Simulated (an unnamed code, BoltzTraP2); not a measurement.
## Strain and the band edges of NaGdS2

Wanted: volume and shear deformation potentials of NaGdS2, with elastic constants from the same runs.

Method: DFT PBEsol+U, scalar-relativistic, plane waves, PAW, in the unnamed code.

## Step 1: The starting structure

The structure is trigonal, space group R-3m (No. 166). Conventional cell: a = 4.014 Å, b = 4.014 Å, c = 19.878 Å, α = 90.00°, β = 90.00°, γ = 120.00°. Nearest to Na lie 6 S at 2.93 Å. Nearest to Gd lie 6 S at 2.77 Å. S has 3 Gd at 2.77 Å and 3 Na at 2.93 Å nearest. Farther neighbours and most contacts between anions are not listed.

## Step 2: Run at the given cell

The cell keeps its given size, so that the results do not carry the functional's error in volume. The ions relax in it.

The input, input.yaml:

```yaml
crystal:
  lattice:
    - [2.0069, 1.158684, 6.626]
    - [-2.0069, 1.158684, 6.626]
    - [0.0, -2.317369, 6.626]
  atoms:
    - { symbol: Na, position: [1.0, 0.0, 0.0] }
    - { symbol: Gd, position: [0.5, 0.5, 0.5], spin: 7.68 }
    - { symbol: S, position: [0.24332, 0.24332, 0.24332] }
    - { symbol: S, position: [0.75668, 0.75668, 0.75668] }
kpoints:
  mp_grid: { grid: [9, 9, 9] }
hamiltonian:
  xc: pbesol
  hubbard: { sites: [{ species: Gd, l: f, u_eff: 6.0 }] }
scf:
  occupations: { method: gaussian, width: 0.02 }
output:
  forces: true
  stress: true
  eigenvalues: true
  populations: true
  write_density: true
  write_potential: true
  elf: true
  volumetric_format: npy
magnetization:
  spin_polarized: true
relax:
  adjacent_minimum: "off"
  f_tol: 0.001
  max_steps: 60
```

Started as:

```
$ dft run input.yaml --threads 2 --pin off --max-ram 5120MiB --backend cpu --events-out ev --progress --plain --runs-dir out
```

Numbers of over 12 decimals in the logs are rounded to 6 here.

The program printed:

```text
[...]
- { symbol: Gd, position: [0.5, 0.5, 0.500000] }
    - { symbol: S, position: [0.242561, 0.242561, 0.242561] }
    - { symbol: S, position: [0.757439, 0.757439, 0.757439] }
--- Löwdin populations: 4 sites ---
  site symbol       q [e]    m [muB]
     0     Na      8.3271    -0.0030
     1     Gd     17.4296     7.0868
     2      S      6.5750    -0.0442
     3      S      6.5750    -0.0442
  spilling = 0.002390 (of n_electrons = 39.000000)
[key lines of the parts left out:]
SCF converged after 4 iterations
Magnetization: 7.0000 μB (23.0000 up, 16.0000 down)
Free energy (F): -12480.878846 eV
Fermi energy:    7.424450 eV
P = ⅓ Tr σ = -0.9619 GPa (-9.619 kbar)
```

It took 22 s on 2 threads of AMD EPYC 9R45, shared host; peak memory 0.86 GiB; 43 s of CPU time.

Relaxation path:

```csv
step,energy less that of the first step (eV),largest force component (eV/Å)
1,0.0000,0.1207
2,0.0010,0.1506
3,-0.0018,0.0012
4,-0.0018,0.0012
5,-0.0018,0.0000
```

Relaxation step 2 was tried and not accepted.

Forces are held to the 12 operations that the run works with; a distortion that breaks them can't arise in this run.

The atoms that moved most (Å):

```csv
atom,dx,dy,dz,length
S3,0.000,0.000,-0.015,0.015
S4,0.000,0.000,0.015,0.015
```

Numbers from this step:

```
free energy                         : -12480.8788 eV
magnetization                       : 7.000 μB
absolute magnetization              : 7.183 μB
site moments                        : -0.002562, 6.977, -0.03669, -0.03669 μB
pressure                            : -0.9619 GPa
energy per atom                     : -3120.2197 eV
volume per atom                     : 23.11 Å³
gap by spin                         : 1.904, 2.548 eV
VBM k                               : 0, 0, 0
CBM k                               : 0.1111, -0.4444, -0.4444
gap on the ground-state mesh        : 1.904 eV
direct gap on the ground-state mesh : 2.686 eV
```

## Step 3: Curvature at the band edges

Central differences along 13 directions give the curvature at each extremum. Two step lengths are used, which the caption names.

The input, input.yaml:

```yaml
crystal:
  lattice:
    - [2.0069000676, 1.1586841276, 6.6260000291]
    - [-2.0069000676, 1.1586841276, 6.6260000291]
    - [0.0, -2.3173687552, 6.6259999417]
  atoms:
    - { symbol: Na, position: [1.0, 0.0, 0.0] }
    - { symbol: Gd, position: [0.5, 0.5, 0.5], spin: 7.68 }
    - { symbol: S, position: [0.242561256, 0.242561256, 0.242561256] }
    - { symbol: S, position: [0.757438744, 0.757438744, 0.757438744] }
kpoints:
  mp_grid: { grid: [9, 9, 9] }
hamiltonian:
  xc: pbesol
  hubbard: { sites: [{ species: Gd, l: f, u_eff: 6.0 }] }
scf:
  occupations: { method: gaussian, width: 0.01 }
  n_extra_bands: 10
output:
  eigenvalues: true
  populations: true
  eigenstates:
    kpoints:
      - [0.0, -0.5, -0.5]
      - [0.002555265, -0.502555265, -0.5]
      - [0.001475282, -0.498524718, -0.502950566]
      - [0.008436485, -0.491563515, -0.491563515]
      - [0.002850027, -0.500763663, -0.502086365]
      - [0.000763663, -0.502850027, -0.497913635]
      - [0.007772341, -0.495841349, -0.494034504]
      - [-0.004158651, -0.507772341, -0.505965496]
      [... 98 more points cut here ...]
magnetization:
  spin_polarized: true
checkpoint:
  read: start.run
  write: ck
  compress: false
  write_wavefunctions: false
  write_every: 100000
```

The program printed:

```text
[...]
k-point 84 ↓: bands = [... 16 lower, 9.9259, 10.4204, 10.4776, 10.8399, 10.8739, 10.8760, 10.9909, 10.9985, ... 6 higher]
Occupation matrices written to <dir>
--- Löwdin populations: 4 sites ---
  site symbol       q [e]    m [muB]
     0     Na      8.3271    -0.0030
     1     Gd     17.4296     7.0868
     2      S      6.5750    -0.0442
     3      S      6.5750    -0.0442
  spilling = 0.002390 (of n_electrons = 39.000000)
[key lines of the parts left out:]
SCF converged after 2 iterations
Magnetization: 7.0000 μB (23.0000 up, 16.0000 down)
Free energy (F): -12480.878902 eV
Fermi energy:    7.424543 eV
```

It took 7.2 s on 2 threads; peak memory 0.76 GiB; 14 s of CPU time.

Numbers from this step:

| Property | Result |
| --- | --- |
| free energy | -12480.8789 eV |
| gap | 1.873 eV |
| least direct gap at the extrema | 2.672 eV |

Principal masses from central differences at 0.008 and 0.03 1/Å; none where several bands meet, where no mass tensor could be fitted or where the gap at the point is too small for a parabola. Band extrema:

```csv
band,point,k1,k2,k3,valleys in the zone,degeneracy,E - E_VBM (eV),direct gap there (eV),m1 (m_e),m2 (m_e),m3 (m_e),DOS mass of one valley (m_e),conductivity mass (m_e),non-parabolicity (1/eV)
conduction,F,0,-0.5,-0.5,3,1,1.873,2.672,0.294,0.465,1.84,0.632,0.492,-
valence,Γ,0,0,0,1,2,0,3.053,-,-,-,-,-,-
```

The refined gap is 1.873 eV, 31 meV under the value on the ground-state mesh, which misses an extremum. Spin–orbit coupling is left out, and with these heavy atoms it can move the edges and change the masses.

## Step 4: Strained cell: uniform, +0.5 %

Uniform scaling of the cell gives the volume potentials and the stiffness against it.

The cell differs from the one that the last finished run ended in (a 7.020 → 7.055 Å, b 7.020 → 7.055 Å, c 7.020 → 7.055 Å).

The input, input.yaml:

```yaml
crystal:
  lattice:
    - [2.016934568, 1.1644775483, 6.6591300293]
    - [-2.016934568, 1.1644775483, 6.6591300293]
    - [0.0, -2.328955599, 6.6591299414]
  atoms:
    - { symbol: Na, position: [1.0, 0.0, 0.0] }
    - { symbol: Gd, position: [0.5, 0.5, 0.5], spin: 7.68 }
    - { symbol: S, position: [0.242561256, 0.242561256, 0.242561256] }
    - { symbol: S, position: [0.757438744, 0.757438744, 0.757438744] }
kpoints:
  mp_grid: { grid: [6, 6, 6] }
hamiltonian:
  xc: pbesol
  hubbard: { sites: [{ species: Gd, l: f, u_eff: 6.0 }] }
scf:
  occupations: { method: gaussian, width: 0.01 }
  n_extra_bands: 8
output:
  forces: true
  stress: true
  eigenvalues: true
  populations: true
  eigenstates:
    kpoints: [[0.0, 0.5, 0.5], [0.5, 0.0, 0.5], [0.5, 0.5, 0.0], [0.0, 0.0, 0.0]]
  write_potential: true
  volumetric_format: npy
magnetization:
  spin_polarized: true
relax:
  adjacent_minimum: "off"
  f_tol: 0.002
  max_steps: 30
```

The program printed:

```text
[...]
- { symbol: Gd, position: [0.500000, 0.500000, 0.500000] }
    - { symbol: S, position: [0.241986, 0.241986, 0.241986] }
    - { symbol: S, position: [0.758014, 0.758014, 0.758014] }
--- Löwdin populations: 4 sites ---
  site symbol       q [e]    m [muB]
     0     Na      8.3261    -0.0030
     1     Gd     17.4161     7.0860
     2      S      6.5820    -0.0438
     3      S      6.5820    -0.0438
  spilling = 0.002408 (of n_electrons = 39.000000)
[key lines of the parts left out:]
SCF converged after 3 iterations
Magnetization: 7.0000 μB (23.0000 up, 16.0000 down)
Free energy (F): -12480.865904 eV
Fermi energy:    7.262926 eV
P = ⅓ Tr σ = -1.5879 GPa (-15.879 kbar)
```

Run time: 8 s. Hardware: 2 threads; peak memory 0.62 GiB; 15 s of CPU time.

Relaxation path:

```csv
step,energy less that of the first step (eV),largest force component (eV/Å)
1,0.0000,0.0890
2,0.0004,0.1042
3,-0.0010,0.0006
4,-0.0010,0.0006
```

Relaxation step 2 was tried and not accepted.

The run keeps the 12 symmetry operations that it works with, so distortions that break them were not tested.

The atoms that moved most (Å):

```csv
atom,dx,dy,dz,length
S4,0.000,0.000,0.012,0.012
S3,0.000,0.000,-0.012,0.012
```

Final coordinates:

```cif
data_structure
_symmetry_space_group_name_H-M 'P 1'
_symmetry_Int_Tables_number 1
_cell_length_a 7.0546
_cell_length_b 7.0546
_cell_length_c 7.0546
_cell_angle_alpha 33.225
_cell_angle_beta 33.225
_cell_angle_gamma 33.225
_cell_volume 93.84
loop_
_atom_site_label
_atom_site_type_symbol
_atom_site_fract_x
_atom_site_fract_y
_atom_site_fract_z
_atom_site_occupancy
Na1 Na 0.00000 0.00000 0.00000 1
Gd2 Gd 0.50000 0.50000 0.50000 1
S3 S 0.24199 0.24199 0.24199 1
S4 S 0.75801 0.75801 0.75801 1
```

From the run's Fermi level; bands 1 to 39 are filled; both spin channels merged, filled and empty levels each in order. Levels at the listed points:

```csv
k1,k2,k3,band 37 (eV),band 38 (eV),band 39 (eV),band 40 (eV),band 41 (eV),band 42 (eV)
0,0.5,0.5,-1.797,-1.751,-1.739,0.9588,1.395,3.182
0.5,0,0.5,-1.797,-1.751,-1.739,0.9588,1.395,3.182
0.5,0.5,0,-1.797,-1.751,-1.739,0.9588,1.395,3.182
0,0,0,-1.057,-0.9588,-0.9588,2.095,2.095,2.609
```

The pressure is -1.59 GPa.

From the first step to the last the energy fell by 0.001 eV, and the largest move was 0.012 Å (S4 and 1 other atom alike).

## Step 5: Strained cell: uniform, -0.5 %

The same strain reversed: the difference of the two runs gives the linear term.

The cell differs from the one that the last finished run ended in (a 7.055 → 6.984 Å, b 7.055 → 6.984 Å, c 7.055 → 6.984 Å).

Edit input.yaml of step 4 so:

```diff
@@ -2,5 +2,5 @@
   lattice:
-    - [2.016934568, 1.1644775483, 6.6591300293]
-    - [-2.016934568, 1.1644775483, 6.6591300293]
-    - [0.0, -2.328955599, 6.6591299414]
+    - [1.9968655673, 1.152890707, 6.592870029]
+    - [-1.9968655673, 1.152890707, 6.592870029]
+    - [0.0, -2.3057819115, 6.592869942]
   atoms:
```

The program printed:

```text
[...]
Crystal: 4 atoms, lattice volume = 91.067 Å³
Basis set: ecut = 420 eV, 1787 PW (Γ), FFT grids on a1−a2, a2, −a2+a3, exchange–correlation on 54×96×54 points (8 copies of the dense FFT grid, shifted against one another)
Bands: 28, of which v1, the nominal top of the filled ones, is band 20 counted from 1 (19 counted from 0)
[...]
- { symbol: Gd, position: [0.500000, 0.500000, 0.500000] }
    - { symbol: S, position: [0.243118, 0.243118, 0.243118] }
    - { symbol: S, position: [0.756882, 0.756882, 0.756882] }
--- Löwdin populations: 4 sites ---
  site symbol       q [e]    m [muB]
     0     Na      8.3281    -0.0030
     1     Gd     17.4413     7.0859
     2      S      6.5690    -0.0437
     3      S      6.5690    -0.0437
  spilling = 0.002374 (of n_electrons = 39.000000)
[key lines of the parts left out:]
SCF converged after 3 iterations
Magnetization: 7.0000 μB (23.0000 up, 16.0000 down)
Free energy (F): -12480.882236 eV
Fermi energy:    7.559973 eV
P = ⅓ Tr σ = -0.2594 GPa (-2.594 kbar)
```

Run time: 7.7 s. Hardware: 2 threads; peak memory 0.61 GiB.

Relaxation path:

```csv
step,energy less that of the first step (eV),largest force component (eV/Å)
1,0.0000,0.0918
2,0.0006,0.1154
3,-0.0010,0.0008
4,-0.0010,0.0008
```

Relaxation step 2 was tried and not accepted.

Forces are held to the 12 operations that the run works with; a distortion that breaks them can't arise in this run.

The atoms that moved most (Å):

```csv
atom,dx,dy,dz,length
S4,0.000,0.000,-0.011,0.011
S3,0.000,0.000,0.011,0.011
```

The relaxed structure:

```
Na Gd S
1.0
     1.99687    1.15289    6.59287
    -1.99687    1.15289    6.59287
     0.00000   -2.30578    6.59287
Na Gd S
1 1 2
Direct
  0.00000 0.00000 0.00000
  0.50000 0.50000 0.50000
  0.24312 0.24312 0.24312
  0.75688 0.75688 0.75688
```

From the run's Fermi level; bands 1 to 39 are filled; both spin channels merged, filled and empty levels each in order. Levels at the listed points:

```csv
k1,k2,k3,band 37 (eV),band 38 (eV),band 39 (eV),band 40 (eV),band 41 (eV),band 42 (eV)
0,0.5,0.5,-1.772,-1.731,-1.72,0.9129,1.345,3.253
0.5,0,0.5,-1.772,-1.731,-1.72,0.9129,1.345,3.253
0.5,0.5,0,-1.772,-1.731,-1.72,0.9129,1.345,3.253
0,0,0,-1.014,-0.9129,-0.9129,2.135,2.135,2.682
```

The pressure is -0.26 GPa.

## Step 6: Strained cell: along x, +0.5 %

A stretch along x gives the potentials and stresses for that axis.

The cell differs from the one that the last finished run ended in (a 6.984 → 7.022 Å, b 6.984 → 7.022 Å, c 6.984 → 7.020 Å).

Edit input.yaml of step 5 so:

```diff
@@ -2,5 +2,5 @@
   lattice:
-    - [1.9968655673, 1.152890707, 6.592870029]
-    - [-1.9968655673, 1.152890707, 6.592870029]
-    - [0.0, -2.3057819115, 6.592869942]
+    - [2.016934568, 1.1586841276, 6.6260000291]
+    - [-2.016934568, 1.1586841276, 6.6260000291]
+    - [0.0, -2.3173687552, 6.6259999417]
   atoms:
```

The program printed:

```text
[...]
Crystal: 4 atoms, lattice volume = 92.909 Å³
Basis set: ecut = 420 eV, 1819 PW (Γ), FFT grids on a1−a2, a2, −a2+a3, exchange–correlation on 54×96×54 points (8 copies of the dense FFT grid, shifted against one another)
Bands: 28, of which v1, the nominal top of the filled ones, is band 20 counted from 1 (19 counted from 0)
[...]
- { symbol: Gd, position: [0.5, 0.5, 0.5] }
    - { symbol: S, position: [0.242081, 0.242081, 0.242999] }
    - { symbol: S, position: [0.757919, 0.757919, 0.757001] }
--- Löwdin populations: 4 sites ---
  site symbol       q [e]    m [muB]
     0     Na      8.3270    -0.0030
     1     Gd     17.4234     7.0858
     2      S      6.5780    -0.0437
     3      S      6.5780    -0.0437
  spilling = 0.002397 (of n_electrons = 39.000000)
[key lines of the parts left out:]
SCF converged after 3 iterations
Magnetization: 7.0000 μB (23.0000 up, 16.0000 down)
Free energy (F): -12480.873169 eV
Fermi energy:    7.364207 eV
P = ⅓ Tr σ = -1.1914 GPa (-11.914 kbar)
```

Elapsed: 16 s, on 2 threads; peak memory 0.78 GiB.

No atom moved by 0.005 Å in the relaxation.

From the run's Fermi level; bands 1 to 39 are filled; both spin channels merged, filled and empty levels each in order. Levels at the listed points:

```csv
k1,k2,k3,band 37 (eV),band 38 (eV),band 39 (eV),band 40 (eV),band 41 (eV),band 42 (eV)
0,0.5,0.5,-1.79,-1.742,-1.738,0.9416,1.376,3.2
0.5,0,0.5,-1.79,-1.742,-1.738,0.9416,1.376,3.2
0.5,0.5,0,-1.812,-1.767,-1.728,0.9467,1.381,3.199
0,0,0,-1.039,-0.9601,-0.9416,2.082,2.119,2.64
```

## Step 7: Strained cell: along x, -0.5 %

The opposite sign, so that central differences cancel the even orders.

The cell differs from the one that the last finished run ended in (γ 33.4 → 33.1°; other edges change by under 0.2 %).

Edit input.yaml of step 6 so:

```diff
@@ -2,4 +2,4 @@
   lattice:
-    - [2.016934568, 1.1586841276, 6.6260000291]
-    - [-2.016934568, 1.1586841276, 6.6260000291]
+    - [1.9968655673, 1.1586841276, 6.6260000291]
+    - [-1.9968655673, 1.1586841276, 6.6260000291]
     - [0.0, -2.3173687552, 6.6259999417]
```

The program printed:

```text
[...]
Crystal: 4 atoms, lattice volume = 91.985 Å³
Basis set: ecut = 420 eV, 1791 PW (Γ), FFT grids on a1−a2, a2, −a2+a3, exchange–correlation on 54×96×54 points (8 copies of the dense FFT grid, shifted against one another)
Bands: 28, of which v1, the nominal top of the filled ones, is band 20 counted from 1 (19 counted from 0)
[...]
- { symbol: Gd, position: [0.5, 0.5, 0.5] }
    - { symbol: S, position: [0.243039, 0.243039, 0.242105] }
    - { symbol: S, position: [0.756961, 0.756961, 0.757895] }
--- Löwdin populations: 4 sites ---
  site symbol       q [e]    m [muB]
     0     Na      8.3272    -0.0030
     1     Gd     17.4337     7.0861
     2      S      6.5731    -0.0438
     3      S      6.5731    -0.0438
  spilling = 0.002384 (of n_electrons = 39.000000)
[key lines of the parts left out:]
SCF converged after 3 iterations
Magnetization: 7.0000 μB (23.0000 up, 16.0000 down)
Free energy (F): -12480.879333 eV
Fermi energy:    7.462486 eV
P = ⅓ Tr σ = -0.6995 GPa (-6.995 kbar)
```

Wall time 16 s (2 threads); peak memory 0.77 GiB; 30 s of CPU time.

No atom moved by 0.005 Å in the relaxation.

From the run's Fermi level; bands 1 to 39 are filled; both spin channels merged, filled and empty levels each in order. Levels at the listed points:

```csv
k1,k2,k3,band 37 (eV),band 38 (eV),band 39 (eV),band 40 (eV),band 41 (eV),band 42 (eV)
0,0.5,0.5,-1.785,-1.74,-1.736,0.9241,1.357,3.228
0.5,0,0.5,-1.785,-1.74,-1.736,0.9241,1.357,3.228
0.5,0.5,0,-1.762,-1.75,-1.71,0.9184,1.352,3.228
0,0,0,-1.039,-0.9369,-0.9184,2.103,2.142,2.663
```

## Step 8: Strained cell: along z, +0.5 %

A stretch along z gives the potentials and stresses for that axis.

The cell differs from the one that the last finished run ended in (a 7.017 → 7.051 Å, b 7.017 → 7.051 Å, c 7.020 → 7.051 Å).

Edit input.yaml of step 7 so:

```diff
@@ -2,5 +2,5 @@
   lattice:
-    - [1.9968655673, 1.1586841276, 6.6260000291]
-    - [-1.9968655673, 1.1586841276, 6.6260000291]
-    - [0.0, -2.3173687552, 6.6259999417]
+    - [2.0069000676, 1.1586841276, 6.6591300293]
+    - [-2.0069000676, 1.1586841276, 6.6591300293]
+    - [0.0, -2.3173687552, 6.6591299414]
   atoms:
```

The program printed:

```text
[...]
Crystal: 4 atoms, lattice volume = 92.909 Å³
Basis set: ecut = 420 eV, 1811 PW (Γ), FFT grids on a1−a2, a2, −a2+a3, exchange–correlation on 54×96×54 points (8 copies of the dense FFT grid, shifted against one another)
Bands: 28, of which v1, the nominal top of the filled ones, is band 20 counted from 1 (19 counted from 0)
[...]
- { symbol: Gd, position: [0.5, 0.5, 0.5] }
    - { symbol: S, position: [0.242325, 0.242325, 0.242325] }
    - { symbol: S, position: [0.757675, 0.757675, 0.757675] }
--- Löwdin populations: 4 sites ---
  site symbol       q [e]    m [muB]
     0     Na      8.3263    -0.0030
     1     Gd     17.4263     7.0862
     2      S      6.5770    -0.0438
     3      S      6.5770    -0.0438
  spilling = 0.002394 (of n_electrons = 39.000000)
[key lines of the parts left out:]
SCF converged after 3 iterations
Magnetization: 7.0000 μB (23.0000 up, 16.0000 down)
Free energy (F): -12480.874520 eV
Fermi energy:    7.361046 eV
P = ⅓ Tr σ = -1.1152 GPa (-11.152 kbar)
```

Run time: 8.3 s. Hardware: 2 threads; peak memory 0.62 GiB; 16 s of CPU time.

From the run's Fermi level; bands 1 to 39 are filled; both spin channels merged, filled and empty levels each in order. Levels at the listed points:

```csv
k1,k2,k3,band 37 (eV),band 38 (eV),band 39 (eV),band 40 (eV),band 41 (eV),band 42 (eV)
0,0.5,0.5,-1.778,-1.748,-1.73,0.9371,1.372,3.209
0.5,0,0.5,-1.778,-1.748,-1.73,0.9371,1.372,3.209
0.5,0.5,0,-1.778,-1.748,-1.73,0.9371,1.372,3.209
0,0,0,-1.058,-0.937,-0.937,2.116,2.116,2.648
```

(Part 1 of 2 ends here.)

[Launcher and loader lines and one remark on files are left out of these logs.]

[Logs are printed without paths, hosts, clocks, repeated set-up lines and the standing remarks that a program may print on its own settings, such as how far it seeks lower states.]

[Hosts, paths, dates, database ids (printed as entryN), source tags and the programs' standing remarks are cut or masked in the printed files.]
